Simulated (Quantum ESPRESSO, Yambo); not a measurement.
MgO (Fm-3m), treated twice.

The structure is cubic, space group Fm-3m (No. 225). Conventional cell: a = 4.194 Å, b = 4.194 Å, c = 4.194 Å, α = 90.00°, β = 90.00°, γ = 90.00°. Nearest to Mg lie 6 O at 2.10 Å. Nearest to O lie 6 Mg at 2.10 Å. Farther neighbours and most contacts between anions are not listed.

```cif
data_structure
_symmetry_space_group_name_H-M 'P 1'
_symmetry_Int_Tables_number 1
_cell_length_a 2.9656
_cell_length_b 2.9656
_cell_length_c 2.9656
_cell_angle_alpha 60.000
_cell_angle_beta 60.000
_cell_angle_gamma 60.000
_cell_volume 18.44
loop_
_atom_site_label
_atom_site_type_symbol
_atom_site_fract_x
_atom_site_fract_y
_atom_site_fract_z
_atom_site_occupancy
Mg1 Mg 0.00000 0.00000 0.00000 1
O2 O 0.50000 0.50000 0.50000 1
```

The cell and positions are those that the Materials Project relaxed with its own functionals (PBE, PBE+U or r2SCAN), kept fixed.

The first (Yambo, G0W0 on PBE, norm-conserving files, 6×6×6 mesh, 56 bands, screening to 142.9 eV, Godby-Needs plasmon pole) moved the gap on the mesh from 4.89 eV to 7.02 eV.

Question: What gap does the second give (Yambo, G0W0 on PBE, norm-conserving files, 6×6×6 mesh, 126 bands, screening to 217.7 eV, Godby-Needs plasmon pole)?

7.19 eV, that is +0.17 eV from the first. More bands and a higher cutoff deepen the correlation part, unequally for the two edges.

In the G0W0 run levels were corrected at 1 k point alone, so a gap called «on the mesh» is the least over those, and an edge elsewhere would be missed.

Measured cost of this study's runs, whether or not they are used above (PBE, MgO, 2 atoms, cutoff 76 Ry), all on 8 MPI ranks of Arm Neoverse V2, shared host:

| program | run | k-mesh | bands | wall time |
| --- | --- | --- | --- | --- |
| Quantum ESPRESSO's pw.x | SCF | 8×8×8 | – | 1.4 s |
| Quantum ESPRESSO's pw.x | states at fixed density | 6×6×6 | 126 | 3.4 s |

Each time is that of one step. Some steps read the files of earlier runs, which need not all be listed here.

[Paths, hosts, dates, memory and timing lines, banners, echoed tables and standing remarks are left out of the program output.]

[Logs are printed without paths, hosts, clocks, repeated set-up lines and the standing remarks that a program may print on its own settings, such as how far it seeks lower states.]

[Runs of the session that timed out or met a known fault of the program may be left out.]

[Hosts, paths, dates, database ids (printed as entryN), source tags and the programs' standing remarks are cut or masked in the printed files.]

[This study's Quantum ESPRESSO runs used version 7.5.]
